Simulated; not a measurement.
# Nb3CrS6: parallel and opposed starts, part 2 of 2

Does Nb3CrS6 prefer parallel or opposed moments?

Plane-wave spin-polarised DFT; first run at PBEsol with U = 3.5 eV on Cr d; each input names its own settings.

So far. Step 2 (Order 1, typed as ferro ++): The run ends ferromagnetic, with moments up to 3.14 μB.

## Step 3: Start 2: antiferro q=(0,1/2,0) +−+−

Level of this step: PBEsol with U = 3.5 eV on Cr d; plane-wave spin-polarised DFT, collinear, default PAW files, self-consistent single point.

Wavevectors q are in fractions of the reciprocal vectors of the first cell as typed.

Opposed moments come next; the k mesh has the same density, so that energies compare.

To compare like with like, the orbital state of the lowest run so far is carried over.

This order needs a doubled cell of 40 atoms.

Contents of input.yaml:

```yaml
crystal:
  lattice:
    - [5.8043154762, 0.0, 0.0]
    - [-5.8043154762, 10.053369308, 0.0]
    - [0.0, 0.0, 12.22120952]
  atoms:
    - { symbol: Nb, position: [0.0, 0.0, 0.0] }
    - { symbol: Nb, position: [0.0, 0.5, 0.0] }
    - { symbol: Nb, position: [0.0, 0.0, 0.5] }
    - { symbol: Nb, position: [0.0, 0.5, 0.5] }
    - { symbol: Nb, position: [0.66666667, 0.166666665, 0.4964633] }
    - { symbol: Nb, position: [0.66666667, 0.666666665, 0.4964633] }
    - { symbol: Nb, position: [0.33333333, 0.333333335, 0.5035367] }
    - { symbol: Nb, position: [0.33333333, 0.833333335, 0.5035367] }
    - { symbol: Nb, position: [0.33333333, 0.333333335, 0.9964633] }
    - { symbol: Nb, position: [0.33333333, 0.833333335, 0.9964633] }
    - { symbol: Nb, position: [0.66666667, 0.166666665, 0.0035367] }
    - { symbol: Nb, position: [0.66666667, 0.666666665, 0.0035367] }
    - { symbol: Cr, position: [0.66666667, 0.166666665, 0.75], spin: 3.0 }
    - { symbol: Cr, position: [0.66666667, 0.666666665, 0.75], spin: -3.0 }
    - { symbol: Cr, position: [0.33333333, 0.333333335, 0.25], spin: 3.0 }
    - { symbol: Cr, position: [0.33333333, 0.833333335, 0.25], spin: -3.0 }
    - { symbol: S, position: [0.33481495, 0.00168591, 0.87072733] }
    - { symbol: S, position: [0.33481495, 0.50168591, 0.87072733] }
    - { symbol: S, position: [0.99662818, 0.165721565, 0.87072733] }
    - { symbol: S, position: [0.99662818, 0.665721565, 0.87072733] }
    - { symbol: S, position: [0.66855687, 0.332592525, 0.87072733] }
    - { symbol: S, position: [0.66855687, 0.832592525, 0.87072733] }
    - { symbol: S, position: [0.33144313, 0.49831409, 0.12927267] }
    - { symbol: S, position: [0.33144313, 0.99831409, 0.12927267] }
    - { symbol: S, position: [0.66518505, 0.334278435, 0.12927267] }
    - { symbol: S, position: [0.66518505, 0.834278435, 0.12927267] }
    - { symbol: S, position: [0.00337182, 0.167407475, 0.12927267] }
    - { symbol: S, position: [0.00337182, 0.667407475, 0.12927267] }
    - { symbol: S, position: [0.66518505, 0.49831409, 0.37072733] }
    - { symbol: S, position: [0.66518505, 0.99831409, 0.37072733] }
    - { symbol: S, position: [0.00337182, 0.334278435, 0.37072733] }
    - { symbol: S, position: [0.00337182, 0.834278435, 0.37072733] }
    - { symbol: S, position: [0.33144313, 0.167407475, 0.37072733] }
    - { symbol: S, position: [0.33144313, 0.667407475, 0.37072733] }
    - { symbol: S, position: [0.66855687, 0.00168591, 0.62927267] }
    - { symbol: S, position: [0.66855687, 0.50168591, 0.62927267] }
    - { symbol: S, position: [0.33481495, 0.165721565, 0.62927267] }
    - { symbol: S, position: [0.33481495, 0.665721565, 0.62927267] }
    - { symbol: S, position: [0.99662818, 0.332592525, 0.62927267] }
    - { symbol: S, position: [0.99662818, 0.832592525, 0.62927267] }
magnetization:
  spin_polarized: true
kpoints:
  mp_grid: { grid: [6, 3, 2] }
hamiltonian:
  xc: pbesol
  hubbard:
    occupation_matrices:
      a6_more:
        matrix:
          - [0.9676, 0.0, 0.0, 0.0, 0.0]
          - [0.0, 0.7405, 0.0, 0.1651, 0.0]
          - [0.0, 0.0, 0.7405, 0.0, -0.1651]
          - [0.0, 0.1651, 0.0, 0.867, 0.0]
          - [0.0, 0.0, -0.1651, 0.0, 0.867]
      a6_less:
        matrix:
          - [0.1319, 0.0, 0.0, 0.0, 0.0]
          - [0.0, 0.1529, 0.0, -0.0744, 0.0]
          - [0.0, 0.0, 0.1529, 0.0, 0.0744]
          - [0.0, -0.0744, 0.0, 0.0937, 0.0]
          - [0.0, 0.0, 0.0744, 0.0, 0.0937]
      a7_more:
        matrix:
          - [0.9676, 0.0, 0.0, 0.0, 0.0]
          - [0.0, 0.7405, 0.0, -0.1651, 0.0]
          - [0.0, 0.0, 0.7405, 0.0, 0.1651]
          - [0.0, -0.1651, 0.0, 0.867, 0.0]
          - [0.0, 0.0, 0.1651, 0.0, 0.867]
      a7_less:
        matrix:
          - [0.1319, 0.0, 0.0, 0.0, 0.0]
          - [0.0, 0.1529, 0.0, 0.0744, 0.0]
          - [0.0, 0.0, 0.1529, 0.0, -0.0744]
          - [0.0, 0.0744, 0.0, 0.0937, 0.0]
          - [0.0, 0.0, -0.0744, 0.0, 0.0937]
    sites:
      - { site: 12, l: d, u_eff: 3.5, starting_ns: [{ spin: up, occupation_matrix: a6_more }, { spin: down, occupation_matrix: a6_less }] }
      - { site: 13, l: d, u_eff: 3.5, starting_ns: [{ spin: up, occupation_matrix: a6_less }, { spin: down, occupation_matrix: a6_more }] }
      - { site: 14, l: d, u_eff: 3.5, starting_ns: [{ spin: up, occupation_matrix: a7_more }, { spin: down, occupation_matrix: a7_less }] }
      - { site: 15, l: d, u_eff: 3.5, starting_ns: [{ spin: up, occupation_matrix: a7_less }, { spin: down, occupation_matrix: a7_more }] }
    projectors: ortho-atomic
scf:
  occupations: { method: fermi_dirac, width: 0.02 }
  lower_state_search: "off"
checkpoint:
  write: ground.run
  compress: false
  write_wavefunctions: false
  write_every: 100000
```

Run with:

```console
$ dft run input.yaml --threads 32 --pin off --max-ram 92160MiB --backend cuda --events-out ev --progress --plain --runs-dir out --max-vram 78GiB
```

Numbers of over 12 decimals in the logs are rounded to 6 here.

Output:

```text
[...]
Crystal: 40 atoms, lattice volume = 713.143 Å³
Basis set: ecut = 420 eV, 13939 PW (Γ)
Bands: 224, of which v1, the nominal top of the filled ones, is band 178 counted from 1 (177 counted from 0)
Symmetry: 4 space group operations
[...]
k-points: 16 of 36
[...]
Starting moments: Σ|m| = 12 μB on 4 of 40 sites
Starting magnetic order: antiferromagnet; a translation exchanges its spin sublattices: spin-degenerate at every k-point
[...]
the translation (0, 0.5, 0) carries every atom to within crystal.symmetry.tolerance of an atom of its element with the starting moment reversed, but both spin channels are solved: the dense algebra is the device's
SCF iter   1: F=—  HF=-88627.029152 eV  |F-HF|=—  |Δ(HF+E_count)|=         —  Δρ=3.27e-2 (↑3.27e-2 ↓3.27e-2)  dr2=5.46e1  dr2_m=1.21e0  M=-0.000 μB ∫|m|=13.918 μB  β_m=1.00  ethr=3.10e-3  ⟨swp⟩=6.0  Hψ=26078  notcnv=0  defer=426
[...]
SCF iter   2: F=—  HF=-88623.680885 eV  |F-HF|=—  |Δ(HF+E_count)|=    3.35e0  Δρ=2.00e-2 (↑2.00e-2 ↓2.00e-2)  dr2=2.06e1  dr2_m=7.10e-1  M=0.000 μB ∫|m|=15.773 μB  β_m=1.00  ethr=3.10e-3  ⟨swp⟩=2.1  Hψ=14270  notcnv=0  defer=1090
[...]
SCF iter   6: F=—  HF=-88618.395750 eV  |F-HF|=—  |Δ(HF+E_count)|=   1.15e-2  Δρ=1.31e-3 (↑1.31e-3 ↓1.31e-3)  dr2=5.93e-2  dr2_m=8.60e-4  M=0.000 μB ∫|m|=16.401 μB  β_m=0.30  ethr=7.30e-5  ⟨swp⟩=2.8  Hψ=9450  notcnv=0  defer=1086
[...]
SCF iter  11: F=—  HF=-88618.475161 eV  |F-HF|=—  |Δ(HF+E_count)|=   4.11e-4  Δρ=7.43e-5 (↑7.33e-5 ↓7.43e-5)  dr2=3.52e-4  dr2_m=7.82e-7  M=-0.000 μB ∫|m|=16.468 μB  β_m=0.78  ethr=8.92e-7  ⟨swp⟩=2.0  Hψ=8856  notcnv=0  defer=1090
[...]
SCF iter  14: F=—  HF=-88618.475548 eV  |F-HF|=—  |Δ(HF+E_count)|=   3.06e-8  Δρ=2.09e-5 (↑7.77e-6 ↓2.09e-5)  dr2=5.88e-6  dr2_m=5.96e-7  M=0.001 μB ∫|m|=16.464 μB  β_m=0.68  ethr=3.00e-9  ⟨swp⟩=2.0  Hψ=11165  notcnv=0  defer=1090
[...]
SCF iter  16: F=-88618.475547 eV  HF=-88618.475547 eV  |F-HF|=2.85e-8  |Δ(HF+E_count)|=   2.18e-8  Δρ=1.34e-6 (↑1.28e-6 ↓1.34e-6)  dr2=4.86e-8  dr2_m=2.78e-9  M=-0.000 μB ∫|m|=16.464 μB  ethr=2.81e-11  ⟨swp⟩=1.0  Hψ=19054  notcnv=0
SCF 1 converged in 16 iterations: F = -88618.475547 eV  dr2 = 4.86e-8
[...]
SCF converged after 16 iterations
Magnetization: -0.0000 μB (178.0000 up, 178.0000 down)
Absolute magnetization: 16.4941 μB (∫|ρ↑−ρ↓|, with the PAW one-centre terms)
[...]
Per-site moments (μB) at R_I (Å): [(-1.9224818451317792e-8, 1.030014), (-1.922481851711634e-8, 1.030014), (-1.922481848478763e-8, 1.030014), (-1.922481848716226e-8, 1.030014), (-0.00473324, 1.024131), (0.0047332, 1.024131), (-0.00473324, 1.024131), (0.0047332, 1.024131), (-0.00473324, 1.024131), (0.0047332, 1.024131), (-0.00473324, 1.024131), (0.0047332, 1.024131), (3.127247, 0.999071), (-3.127248, 0.999071), (3.127247, 0.999071), (-3.1 [...]
Free energy (F): -88618.475547 eV
[...]
Internal energy: -88618.468326 eV  (E = F + TS)
E sigma→0 (E₀):  -88618.471937 eV
Entropy (-TS):   -0.007221 eV (-0.181 meV/atom)
Fermi energy:    11.262621 eV
[...]
--- Specified on-site occupations, and those of the state reported ---
  electrons in the specified blocks: 19.2308 specified, 19.2202 found
  site 14 (l=d) ↑: largest change of an orbital's occupation 0.0227; electrons 4.1826 specified, 4.1733 found; spectral distance 0.0241
[...]
site 15 (l=d) ↓: largest change of an orbital's occupation 0.0227; electrons 4.1826 specified, 4.1733 found; spectral distance 0.0241
[...]
Occupation matrices written to <dir>
```

Run time: 5.2 s. Hardware: 1 × NVIDIA GB200 with 32 threads of Arm Neoverse V2, shared host; peak memory 1.9 GiB.

Site moment by element, in μB:

| element | atoms | mean | spread (r.m.s.) | least | largest |
| --- | --- | --- | --- | --- | --- |
| Nb | 12 | 0.00 | 0.00 | 0.00 | 0.00 |
| Cr | 4 | 0.00 | 3.13 | -3.13 | 3.13 |
| S | 24 | 0.00 | 0.03 | -0.03 | 0.03 |

The atoms farthest from the mean of their element:

| atom | x, y, z (Å) | site moment (μB) |
| --- | --- | --- |
| Cr16 | -2.90, 8.38, 3.06 | -3.13 |
| Cr15 | 0.00, 3.35, 3.06 | 3.13 |
| Cr14 | 0.00, 6.70, 9.17 | -3.13 |
| Cr13 | 2.90, 1.68, 9.17 | 3.13 |
| S20 | 1.92, 6.69, 10.64 | 0.03 |
| S25 | 1.92, 3.36, 1.58 | -0.03 |
| S26 | -0.98, 8.39, 1.58 | 0.03 |
| S32 | -4.82, 8.39, 4.53 | 0.03 |

The run ends antiferromagnetic, with moments up to 3.13 μB, 3.56 meV an atom above the first run in free energy.

## Step 4: Ranking

Lowest of the starts tried; no proof of the ground state. Ranking, by row:

| typed order | final state | order kept | energy over the lowest (meV an atom) | energy (meV a magnetic atom) | largest moment (μB) | net moment (μB a cell) | atoms |
| --- | --- | --- | --- | --- | --- | --- | --- |
| ferro ++ | ferromagnetic | yes | 0 | 0 | 3.14 | 6.167 | 20 |
| antiferro q=(0,1/2,0) +-+- | antiferromagnetic | yes | 3.559 | 35.59 | 3.127 | 0 | 40 |

## Step 5: What came out

```yaml
lowest_state_found: ferromagnetic (typed ferro ++)
largest_site_moment_in_that_state: 3.14 μB
net_moment_a_cell_in_that_state: 6.17 μB
next_state: antiferromagnetic, 35.6 meV a magnetic atom higher
```

**Reading.** Of the runs that finished, the ferromagnetic state from the start «ferro ++» lies lowest, with moments up to 3.14 μB, 36 meV a magnetic atom below the next, an antiferromagnetic state. The moments on Cr change by no more than 1 % between the orders, so they keep their size.

What this leaves open: Only free energies at a smearing of 0.02 eV are compared; with states at the Fermi level the differences shift at zero width. Only 2 distinct end states were reached, which is no proof of the ground state: further patterns and wavevectors are not in the ranking. Computed site moments are spin alone, and a bulk measurement is set against the net moment of the parallel state; measured ones hold the orbital part as well. The cell is a computed entry of a database, at its computed volume; whether it is the phase that this substance takes at low temperature was not checked, so the results belong to this structure alone. This state has no gap, for one spin at least. Whether the real crystal is a metal was not checked: correlation or a distortion that this level or cell lacks can open a gap in such compounds, and a U can create order in a metal.

Computed beside measured:

| quantity | measured | PBEsol with U = 3.5 eV on Cr d |
| --- | --- | --- |
| moment (net of the parallel state, a Cr) (μB) | 2.9 | 3.08 (+6.3 %) |

Measured values from arxiv:2305.08829 (2023).

**Verdict.** The moment is off by +6.3 %. No cell relaxation is part of this session.

[Logs and program files are shortened in this print: banners, set-up blocks, solver, clock and traceback lines can be left out without a mark of their own.]

[Logs are printed without paths, hosts, clocks, repeated set-up lines and the standing remarks that a program may print on its own settings, such as how far it seeks lower states.]

[Hosts, paths, dates, database ids (printed as entryN), source tags and the programs' standing remarks are cut or masked in the printed files.]

[Where a cell is said to come from a database of computed structures, the database is the Materials Project.]
